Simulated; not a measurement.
**HfO2: optical spectrum from first principles**

Aim: the dielectric function of HfO2, and the optical constants that follow from it. The cell comes from an older database entry, whose edges can differ from later determinations, mostly by under a per cent.

Calculated with an electronic-structure code; DFT, PBE, plane-wave PAW, default files, scalar-relativistic, independent-particle optical response without local fields.

Most raw output is cut from this account.

### 1. Set-up

It takes space group P2_1/c (No. 14, monoclinic). Conventional cell: a = 5.118 Å, b = 5.186 Å, c = 5.284 Å, α = 90.00°, β = 99.35°, γ = 90.00°. Nearest to Hf lie 7 O at 2.03 to 2.25 Å. Nearest to O lie 3 Hf at 2.03 to 2.12 Å. Nearest to O lie 4 Hf at 2.14 to 2.25 Å. Farther neighbours and most contacts between anions are not listed.

### 2. Ground state and bands

First the ground state: is it a metal or has it a gap?

This step: DFT, PBE, plane-wave PAW, default files, scalar-relativistic, ground state.

Input file input.yaml:

```yaml
crystal:
  lattice:
    - [5.118, 0.0, 0.0]
    - [0.0, 5.1857, 0.0]
    - [-0.8586630598, 0.0, 5.2138671406]
  atoms:
    - { symbol: Hf, position: [0.2755, 0.4603, 0.708] }
    - { symbol: Hf, position: [0.7245, 0.9603, 0.792] }
    - { symbol: Hf, position: [0.7245, 0.5397, 0.292] }
    - { symbol: Hf, position: [0.2755, 0.0397, 0.208] }
    - { symbol: O, position: [0.0742, 0.1684, 0.8467] }
    - { symbol: O, position: [0.9258, 0.6684, 0.6533] }
    - { symbol: O, position: [0.9258, 0.8316, 0.1533] }
    - { symbol: O, position: [0.0742, 0.3316, 0.3467] }
    - { symbol: O, position: [0.4487, 0.7419, 0.9801] }
    - { symbol: O, position: [0.5513, 0.2419, 0.5199] }
    - { symbol: O, position: [0.5513, 0.2581, 0.0199] }
    - { symbol: O, position: [0.4487, 0.7581, 0.4801] }
kpoints:
  mp_grid: { grid: [4, 4, 4] }
  band_path:
    path:
      - [[0.0, 0.0, 0.0], [0.0, 0.0, 0.5], [-0.43273102, 0.0, 0.57260065], [-0.5, 0.0, 0.5], [-0.5, 0.5, 0.5], [-0.56726898, 0.5, 0.42739935], [-0.5, 0.5, 0.0], [-0.5, 0.0, 0.0], [-0.56726898, 0.0, 0.42739935]]
      - [[-0.43273102, 0.5, 0.57260065], [0.0, 0.5, 0.5], [0.0, 0.5, 0.0]]
      - [[0.0, 0.0, 0.5], [0.0, 0.5, 0.5]]
    npoints: 4
scf:
  occupations: { method: fermi_dirac, width: 0.05 }
  n_extra_bands: 16
hamiltonian:
  xc: pbe
  pseudopotentials: { kind: paw }
output:
  forces: true
  stress: true
  populations: true
  write_bands: true
  write_density: true
  write_potential: true
  elf: true
  volumetric_format: npy
```

Run with:

```
> dft run input.yaml --threads 8 --pin off --max-ram 16384MiB --backend cpu --events-out ev --progress --plain --runs-dir out
```

The job ended after 7.8 s (8 threads of Arm Neoverse V1, shared host; peak memory 1 GiB).

This step gave:

- free energy: -67446.6314 eV
- Fermi energy: 16.22 eV
- gap by band count: 4.154 eV
- electrons: 152
- symmetry operations: 4
- pressure: 5.866 GPa
- gap on the k-mesh: 4.154 eV
- volume: 138.4 Å³
- gap on the path: 4.154 eV
- least direct gap on the path: 4.223 eV

There is a gap, 4.15 eV on the path, so no carriers' term is needed. The cell is left with a pressure of 5.9 GPa and forces up to 0.48 eV/Å, as it stands unrelaxed at this level.

The electronic bands at the labelled points (eV, zero at the Fermi level; v1 is the highest filled band, c1 the lowest empty one):

```csv
point,v4,v3,v2,v1,c1,c2,c3,c4
Γ,-2.59,-2.57,-2.24,-2.10,2.49,3.06,3.23,3.45
halfway,-2.87,-2.65,-2.41,-2.31,2.58,2.92,3.05,3.48
Y,-2.88,-2.88,-2.56,-2.56,2.74,2.74,3.18,3.18
halfway,-3.01,-2.86,-2.58,-2.44,2.45,2.70,3.15,3.33
H,-3.13,-2.82,-2.72,-2.44,2.29,2.49,3.40,3.52
halfway,-3.10,-2.91,-2.67,-2.51,2.33,2.43,3.45,3.52
C,-3.02,-3.02,-2.59,-2.59,2.38,2.38,3.49,3.49
halfway,-2.90,-2.90,-2.71,-2.71,2.41,2.41,3.38,3.38
E,-3.10,-3.10,-2.81,-2.81,2.55,2.55,3.25,3.25
halfway,-3.09,-3.09,-2.80,-2.80,2.55,2.55,3.26,3.26
M1,-3.08,-3.08,-2.77,-2.77,2.56,2.56,3.28,3.28
halfway,-3.10,-3.10,-2.75,-2.75,2.69,2.69,3.25,3.25
A,-2.95,-2.95,-2.66,-2.66,2.77,2.77,3.23,3.23
halfway,-2.96,-2.71,-2.69,-2.43,2.37,2.73,3.22,3.43
X,-2.75,-2.63,-2.56,-2.19,2.06,3.10,3.19,3.23
halfway,-2.93,-2.91,-2.60,-2.16,2.12,2.82,3.22,3.42
H1,-3.13,-2.82,-2.72,-2.44,2.29,2.49,3.40,3.52
jump to M,-3.08,-3.08,-2.77,-2.77,2.56,2.56,3.28,3.28
halfway,-2.98,-2.98,-2.70,-2.70,2.67,2.67,3.34,3.34
D,-2.99,-2.99,-2.69,-2.69,2.92,2.92,3.08,3.08
halfway,-2.85,-2.85,-2.60,-2.60,3.01,3.01,3.26,3.26
Z,-2.88,-2.88,-2.50,-2.50,3.04,3.04,3.53,3.53
jump to Y,-2.88,-2.88,-2.56,-2.56,2.74,2.74,3.18,3.18
halfway,-2.86,-2.86,-2.67,-2.67,2.80,2.80,3.25,3.25
D,-2.99,-2.99,-2.69,-2.69,2.92,2.92,3.08,3.08
```

Electrostatic potential energy in the ac plane at fractional y = 0.242, with atoms of O within 0.2 Å of it. With pseudopotentials it is smooth inside the atoms' cores, unlike the true potential.

Ten even steps from '0' (-25 eV) to '9' (20 eV), each cell a mean:
```
75799951279999
21488887899998
21588889999998
77777789999999
99877887789999
99888861159999
99999830049999
86899951279999
42588887899999
43677789999999
87766789999999
99766787789999
99878861159999
99989830039999
```
Atoms in or near the plane, at fractional coordinates: O at (0.55, 0.52), O at (0.55, 0.02).

ELF in the ac plane at fractional y = 0.242, with atoms of O within 0.2 Å of it. It is the smooth field of the valence electrons, not physical close to the nuclei.

Ten even steps from '_' (0.03) to '@' (0.81), each cell a mean:
```
@@@@@@++..++@@@@@@@@++__..##
@@@@@@**..::##@@%%==..__==@@
@@@@@@==____..::..______++@@
@@@@++::____..::--::____--##
==--..____..++%%@@%%==____--
__________==@@%%%%@@##..____
==++==::..**@@++**@@##..__..
@@@@@@==..++@@%%@@@@++__..**
@@@@@@++..::##@@%%++..__==%%
@@@@%%--____..::::______==@@
@@%%==....____::--::..__::##
==::........==%%@@%%==____::
__________==@@@@%%@@##..____
==**++::..**@@++**@@##..__..
```
Atoms in or near the plane, at fractional coordinates: O at (0.55, 0.52), O at (0.55, 0.02).

### 3. Spectrum

The spectrum is a sum over vertical transitions between filled and empty bands at the fixed density, so many empty bands are needed.

This step: DFT, PBE, plane-wave PAW, default files, scalar-relativistic, independent-particle optical response without local fields.

input.yaml, the sections that differ from step 2:

```yaml
kpoints:
  mp_grid: { grid: [4, 4, 4] }
scf:
  occupations: { method: fixed }
output:
  optics:
    e_range: [0, 12]
    de: 0.05
    sigma: 0.1
    nscf_kmesh: { grid: [4, 4, 4] }
    bands: { spectra_wanted_up_to: 12 }
# crystal, hamiltonian: as in step 2
```

The job ended after 78 s (8 threads; peak memory 3.2 GiB).

This step gave:

```
electronic dielectric constant ε∞, mean over x, y and z (by symmetry where fewer were run) : 5.058
absorption onset, first axis (α over 10⁴ cm⁻¹, or the direct gap if that lies higher)      : 4.639 eV
main peak of Im epsilon, first axis                                                        : 7.332 eV
least direct gap on the mesh                                                               : 4.247 eV
bands summed                                                                               : 118
spectra valid up to                                                                        : 19.83 eV
program's estimate of the k-sum error in Im epsilon                                        : 0.14 %
electrons in the f-sum                                                                     : 61.84
```

The Im ε has structure finer than the step of the table below, so its rows give means over 0.25 eV, whole bins alone (the curve runs from 0 to 12 eV). Peaks (eV: height): E ∥ x 5.900: 6.90, 7.350: 7.11, 9.800: 6.97; E ∥ y 5.900: 5.75, 7.550: 7.05, 9.000: 7.27; E ∥ z 9.700: 9.28.

Table of Im ε by photon energy; means over each step:

| photon energy (eV) | E ∥ x | E ∥ y | E ∥ z |
| --- | --- | --- | --- |
| 3.75 | 0 | 0 | 0 |
| 4.00 | 0 | 0.00563 | 0 |
| 4.25 | 0.00174 | 0.311 | 0.00117 |
| 4.50 | 0.0381 | 0.706 | 0.0179 |
| 4.75 | 0.329 | 0.816 | 0.113 |
| 5.00 | 1.20 | 1.14 | 0.471 |
| 5.25 | 2.18 | 2.54 | 0.920 |
| 5.50 | 4.73 | 4.18 | 1.85 |
| 5.75 | 5.91 | 5.33 | 3.38 |
| 6.00 | 6.35 | 5.42 | 4.56 |
| 6.25 | 5.51 | 4.88 | 4.46 |
| 6.50 | 5.19 | 5.55 | 5.02 |
| 6.75 | 5.69 | 5.48 | 4.61 |
| 7.00 | 6.68 | 5.82 | 4.53 |
| 7.25 | 7.02 | 5.91 | 4.98 |
| 7.50 | 6.68 | 6.82 | 5.20 |
| 7.75 | 6.19 | 6.67 | 5.47 |
| 8.00 | 6.12 | 6.18 | 5.32 |
| 8.25 | 5.98 | 5.99 | 5.74 |
| 8.50 | 5.82 | 6.51 | 6.38 |
| 8.75 | 6.08 | 6.84 | 7.31 |
| 9.00 | 6.64 | 7.23 | 8.04 |
| 9.25 | 6.30 | 7.00 | 8.62 |
| 9.50 | 6.19 | 6.70 | 9.08 |
| 9.75 | 6.87 | 6.79 | 9.16 |
| 10.00 | 6.68 | 6.77 | 8.49 |
| 10.25 | 6.45 | 6.90 | 7.70 |
| 10.50 | 6.31 | 6.20 | 6.93 |
| 10.75 | 5.58 | 5.14 | 6.12 |
| 11.00 | 4.72 | 4.49 | 5.22 |
| 11.25 | 4.37 | 3.91 | 4.41 |
| 11.50 | 3.81 | 3.26 | 3.36 |
| 11.75 | 3.43 | 2.98 | 2.97 |

The Re ε by photon energy:

| photon energy (eV) | E ∥ x | E ∥ y | E ∥ z |
| --- | --- | --- | --- |
| 0.0 | 5.14 | 5.16 | 4.87 |
| 0.5 | 5.16 | 5.18 | 4.88 |
| 1.0 | 5.20 | 5.22 | 4.92 |
| 1.5 | 5.28 | 5.30 | 4.98 |
| 2.0 | 5.40 | 5.42 | 5.08 |
| 2.5 | 5.57 | 5.60 | 5.21 |
| 3.0 | 5.80 | 5.84 | 5.39 |
| 3.5 | 6.14 | 6.21 | 5.65 |
| 4.0 | 6.65 | 6.84 | 6.01 |
| 4.5 | 7.60 | 7.58 | 6.62 |
| 5.0 | 9.29 | 8.81 | 7.74 |
| 5.5 | 10.2 | 9.49 | 8.99 |
| 6.0 | 6.32 | 6.65 | 7.70 |
| 6.5 | 6.00 | 6.48 | 6.55 |
| 7.0 | 6.03 | 5.86 | 6.20 |
| 7.5 | 3.69 | 5.31 | 5.79 |
| 8.0 | 3.45 | 3.71 | 5.57 |
| 8.5 | 3.08 | 4.04 | 5.69 |
| 9.0 | 2.77 | 2.71 | 4.77 |
| 9.5 | 2.24 | 1.70 | 2.74 |
| 10.0 | 0.663 | 0.828 | -0.0749 |
| 10.5 | -0.398 | -1.30 | -1.47 |
| 11.0 | -1.20 | -1.43 | -2.25 |
| 11.5 | -1.43 | -1.35 | -2.31 |
| 12.0 | -1.37 | -0.738 | -1.68 |

Values under 1 per cm are given as 1. The absorption coefficient by photon energy:

| photon energy (eV) | E ∥ x (1/cm) | E ∥ y (1/cm) | E ∥ z (1/cm) |
| --- | --- | --- | --- |
| 0.0000 | 1 | 1 | 1 |
| 0.2500 | 1 | 1 | 1 |
| 0.5000 | 1 | 1 | 1 |
| 0.7500 | 1 | 1 | 1 |
| 1.0000 | 1 | 1 | 1 |
| 1.2500 | 1 | 1 | 1 |
| 1.5000 | 1 | 1 | 1 |
| 1.7500 | 1 | 1 | 1 |
| 2.0000 | 1 | 1 | 1 |
| 2.2500 | 1 | 1 | 1 |
| 2.5000 | 1 | 1 | 1 |
| 2.7500 | 1 | 1 | 1 |
| 3.0000 | 1 | 1 | 1 |
| 3.2500 | 1 | 1 | 1 |
| 3.5000 | 1 | 1 | 1 |
| 3.7500 | 1 | 1 | 1 |
| 4.0000 | 1 | 18.8 | 1 |
| 4.2500 | 62.3 | 24340 | 49.0 |
| 4.5000 | 2265 | 59378 | 1255 |
| 4.7500 | 24721 | 69546 | 9300 |
| 5.0000 | 1.1e5 | 88987 | 43838 |
| 5.2500 | 1.6e5 | 2.2e5 | 81872 |
| 5.5000 | 4.3e5 | 3.7e5 | 1.7e5 |
| 5.7500 | 5.4e5 | 5.1e5 | 3.2e5 |
| 6.0000 | 7.1e5 | 6.0e5 | 5.0e5 |
| 6.2500 | 6.4e5 | 5.5e5 | 4.9e5 |
| 6.5000 | 6.3e5 | 6.8e5 | 6.2e5 |
| 6.7500 | 7.1e5 | 6.9e5 | 6.0e5 |
| 7.0000 | 8.8e5 | 7.9e5 | 6.1e5 |
| 7.2500 | 9.9e5 | 8.1e5 | 6.9e5 |
| 7.5000 | 1.1e6 | 1.0e6 | 7.6e5 |
| 7.7500 | 1.0e6 | 1.1e6 | 8.5e5 |
| 8.0000 | 1.1e6 | 1.1e6 | 8.3e5 |
| 8.2500 | 1.1e6 | 1.1e6 | 9.1e5 |
| 8.5000 | 1.1e6 | 1.2e6 | 1.0e6 |
| 8.7500 | 1.2e6 | 1.3e6 | 1.2e6 |
| 9.0000 | 1.4e6 | 1.4e6 | 1.4e6 |
| 9.2500 | 1.4e6 | 1.5e6 | 1.6e6 |
| 9.5000 | 1.4e6 | 1.5e6 | 1.8e6 |
| 9.7500 | 1.6e6 | 1.7e6 | 2.0e6 |
| 10.0000 | 1.8e6 | 1.8e6 | 2.1e6 |
| 10.2500 | 1.8e6 | 1.9e6 | 2.2e6 |
| 10.5000 | 2.0e6 | 2.1e6 | 2.2e6 |
| 10.7500 | 2.0e6 | 2.0e6 | 2.3e6 |
| 11.0000 | 1.9e6 | 1.9e6 | 2.2e6 |
| 11.2500 | 2.0e6 | 1.9e6 | 2.3e6 |
| 11.5000 | 1.9e6 | 1.8e6 | 2.1e6 |
| 11.7500 | 1.9e6 | 1.7e6 | 1.9e6 |
| 12.0000 | 1.8e6 | 1.7e6 | 1.9e6 |

The loss function −Im 1/ε at q → 0 by energy loss; read off at these points:

```csv
energy loss (eV),E ∥ x,E ∥ y,E ∥ z
4.00,0,5.2e-6,0
4.25,1.6e-5,0.00551,1.5e-5
4.50,4.7e-4,0.0124,3.2e-4
4.75,0.00417,0.0129,0.00204
5.00,0.0144,0.0133,0.00801
5.25,0.0183,0.0264,0.0129
5.50,0.0390,0.0389,0.0217
5.75,0.0513,0.0560,0.0357
6.00,0.0790,0.0737,0.0580
6.25,0.0781,0.0704,0.0593
6.50,0.0821,0.0766,0.0741
6.75,0.0768,0.0812,0.0799
7.00,0.0823,0.0854,0.0768
7.25,0.0947,0.0878,0.0784
7.50,0.114,0.0909,0.0859
7.75,0.118,0.110,0.0898
8.00,0.124,0.119,0.0896
8.25,0.129,0.118,0.0870
8.50,0.135,0.111,0.0874
8.75,0.126,0.120,0.0874
9.00,0.128,0.121,0.0923
9.25,0.146,0.133,0.0990
9.50,0.144,0.141,0.100
9.75,0.136,0.143,0.106
10.00,0.149,0.145,0.118
10.25,0.154,0.144,0.127
10.50,0.156,0.154,0.138
10.75,0.170,0.181,0.145
11.00,0.201,0.203,0.162
11.25,0.208,0.223,0.166
11.50,0.231,0.263,0.203
11.75,0.253,0.315,0.250
12.00,0.281,0.304,0.264
```

The refractive index n and extinction k by photon energy:

```csv
photon energy (eV),"n, E ∥ x","k, E ∥ x","n, E ∥ y","k, E ∥ y"
0.0,2.27,0,2.27,0
0.5,2.27,0,2.28,0
1.0,2.28,0,2.29,0
1.5,2.30,0,2.30,0
2.0,2.32,0,2.33,0
2.5,2.36,0,2.37,0
3.0,2.41,0,2.42,0
3.5,2.48,0,2.49,0
4.0,2.58,0,2.61,4.6e-5
4.5,2.76,0.00497,2.76,0.130
5.0,3.06,0.208,2.97,0.176
5.5,3.28,0.765,3.15,0.665
6.0,2.77,1.17,2.76,0.985
6.5,2.63,0.963,2.75,1.04
7.0,2.75,1.24,2.66,1.11
7.5,2.38,1.41,2.65,1.31
8.0,2.29,1.34,2.33,1.32
8.5,2.19,1.32,2.42,1.34
9.0,2.24,1.50,2.29,1.59
9.5,2.09,1.46,2.07,1.61
10.0,1.92,1.73,1.96,1.73
10.5,1.73,1.84,1.59,1.96
11.0,1.34,1.73,1.28,1.75
11.5,1.14,1.65,1.04,1.56
12.0,0.962,1.52,1.11,1.40
```

At chosen wavelengths:

```csv
wavelength (nm),n x,k x,R (%) x,1/α x,n y,k y,R (%) y,1/α y
1550,2.28,0.000,15.2,over 1 mm,2.28,0.000,15.2,over 1 mm
1064,2.29,0.000,15.3,over 1 mm,2.29,0.000,15.4,over 1 mm
800,2.30,0.000,15.5,over 1 mm,2.31,0.000,15.6,over 1 mm
633,2.32,0.000,15.8,over 1 mm,2.33,0.000,15.9,over 1 mm
450,2.38,0.000,16.7,over 1 mm,2.39,0.000,16.8,over 1 mm
365,2.46,0.000,17.8,over 1 mm,2.47,0.000,18.0,over 1 mm
308,2.59,0.000,19.6,over 1 mm,2.62,0.000,20.1,98 µm
```

Through 1 µm of it, D65 light comes out colourless, dimmed by reflection (x = 0.314, y = 0.330; 73 % transmitted).

The f-sum over the summed bands holds 61.8 of the cell's 152 electrons outside the frozen cores, 104 of which lie in bands more than 12 eV below the Fermi level, whose transitions come at higher energies. Up to 12 eV the strength has a mean oscillator energy of 8.3 eV, and these transitions give 75 % of ε∞ − 1 along x; the rest comes from higher ones.

### 4. Static response with local fields

A static field by perturbation theory: the induced potential is included, and the Born charges come with it.

This step: DFT, PBE, plane-wave PAW, default files, scalar-relativistic, static field response by perturbation theory with local fields.

input.yaml, as its differences from that of step 3:

```diff
@@ -25,8 +25,2 @@
   pseudopotentials: { kind: paw }
-output:
-  optics:
-    e_range: [0, 12]
-    de: 0.05
-    sigma: 0.1
-    nscf_kmesh: { grid: [4, 4, 4] }
-    bands: { spectra_wanted_up_to: 12 }
+dielectric: {}
```

The job ended after 97 s (8 threads; peak memory 2.3 GiB).

This step gave:

* electronic dielectric constant ε∞, mean over x, y and z (by symmetry where fewer were run): 4.856

ε∞ with local fields:

```
4.92 0.00 0.14
0.00 4.97 0.00
0.14 0.00 4.67
```

Diagonal elements. Born, by row:

```csv
atom,Z*xx (e),Z*yy (e),Z*zz (e)
Hf1,5.307,5.349,4.849
Hf2,5.307,5.349,4.849
Hf3,5.307,5.349,4.849
Hf4,5.307,5.349,4.849
O5,-2.921,-2.604,-2.293
O6,-2.921,-2.604,-2.293
O7,-2.921,-2.604,-2.293
O8,-2.921,-2.604,-2.293
O9,-2.387,-2.745,-2.556
O10,-2.387,-2.745,-2.556
O11,-2.387,-2.745,-2.556
O12,-2.387,-2.745,-2.556
```

Mean Born charges are Hf +5.17 and O -2.58, against formal valences of +4 and -2. That of Hf exceeds its valence by 29 %, the mark of charge moving along hybridised bonds as the atoms shift.

### 5. What came out

```yaml
gap_on_the_path: 4.15 eV
least_direct_gap_on_the_path: 4.22 eV
electronic_dielectric_constant_eps_infinity_mean_over_x_y_and_z_by_symmetry_where_fewer_were_run_independent_particles: 5.06
absorption_onset_first_axis_alpha_over_1e4_cm_minus1_or_the_direct_gap_if_that_lies_higher: 4.64 eV
main_peak_of_im_epsilon_first_axis: 7.33 eV
electronic_dielectric_constant_eps_infinity_mean_over_x_y_and_z_by_symmetry_where_fewer_were_run_static_response_with_local_fields: 4.86
```

At this level (PBE, independent particles) HfO2 has a mean ε∞ = 5.06 (4.86 with local fields) and n = 2.28 at 1550 nm (E ∥ x); absorption sets in near 4.6 eV, and Im ε peaks at 7.3 eV (E ∥ x). The gap is indirect (4.15 eV), so absorption without phonons can begin only at the direct gap of 4.22 eV. The absorption coefficient passes 10⁴ cm⁻¹ at 4.64 eV, in the ultraviolet, so the visible is passed. Distinct maxima of Im ε, read by a parabola through the highest points, lie at 5.92 eV (6.9), 7.33 eV (7.1), 9.06 eV (6.7) and 9.81 eV (7.0) for E ∥ x. The static values by axis are 5.14 (x), 5.16 (y), 4.87 (z). The f-sum over the summed bands holds 61.8 of the cell's 152 electrons outside the frozen cores, 104 of which lie in bands more than 12 eV below the Fermi level, whose transitions come at higher energies. Up to 12 eV the strength has a mean oscillator energy of 8.3 eV, and these transitions give 75 % of ε∞ − 1 along x; the rest comes from higher ones. Through 1 µm of it, D65 light comes out colourless, dimmed by reflection (x = 0.314, y = 0.330; 73 % transmitted). With local fields and the functional's kernel the static response is 4.86 against 5.06 for independent particles (-4 %). In the base spectrum excitons and phonon-assisted transitions are missing, and so are local fields; PBE gaps are as a rule too small, which pulls the onset down and ε∞ up. In the base run ε includes the program's bounded estimate of what the bands above those summed add. Spin-orbit coupling is left out although heavy atoms are present.

[Logs are printed without paths, hosts, clocks, repeated set-up lines and the standing remarks that a program may print on its own settings, such as how far it seeks lower states.]

[Hosts, paths, dates, database ids (printed as entryN), source tags and the programs' standing remarks are cut or masked in the printed files.]
